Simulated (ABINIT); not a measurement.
An input for ABINIT 10.8.3 (Ca2Pb (Fm-3m)):

```
acell 3*1.0 Angstrom
rprim 
  0.000000000000 3.801573480000 3.801573480000
  3.801573480000 0.000000000000 3.801573480000
  3.801573480000 3.801573480000 0.000000000000
ntypat 2
znucl 20 82
natom 3
typat 1 1 2
xred 
  0.750000000000 0.750000000000 0.750000000000
  0.250000000000 0.250000000000 0.250000000000
  0.000000000000 0.000000000000 0.000000000000
pp_dirpath "pseudos"
pseudos "Ca.upf, Pb.upf"
ecut 32
ngkpt 6 6 6
nshiftk 1
shiftk 0 0 0
kptopt 1
chksymbreak 0
nband 26
occopt 1
tolvrs 1e-10
nstep 60
prtwf 0
optforces 0
optstress 0
indata_prefix "in"
outdata_prefix "out"
tmpdata_prefix "tmp"
```

```sh
OMP_NUM_THREADS=1 mpirun -n 4 abinit run.abi > log
```

Q: How long will it take on 4 MPI ranks of Intel Xeon Platinum 8488C (Sapphire Rapids), shared host, and how much memory?

It took 30 s; on shared hardware allow 15 s to 60 s. Peak host memory was 0.45 GiB.

[Paths, hosts, dates, memory and timing lines, banners, echoed tables and standing remarks are left out of the program output.]

[Logs are printed without paths, hosts, clocks, repeated set-up lines and the standing remarks that a program may print on its own settings, such as how far it seeks lower states.]

[Runs of the session that timed out or met a known fault of the program may be left out.]

[Hosts, paths, dates, database ids (printed as entryN), source tags and the programs' standing remarks are cut or masked in the printed files.]

[G0W0 gaps are taken among the corrected bands and points alone; a level outside them can change the order at an edge.]

[Where the unnamed code stands beside ABINIT at settings called matched, ABINIT's density can come from a denser mesh and the files from another edition; pairs whose starting gaps differed by over 0.03 eV were left out, so agreement reads better than it is.]
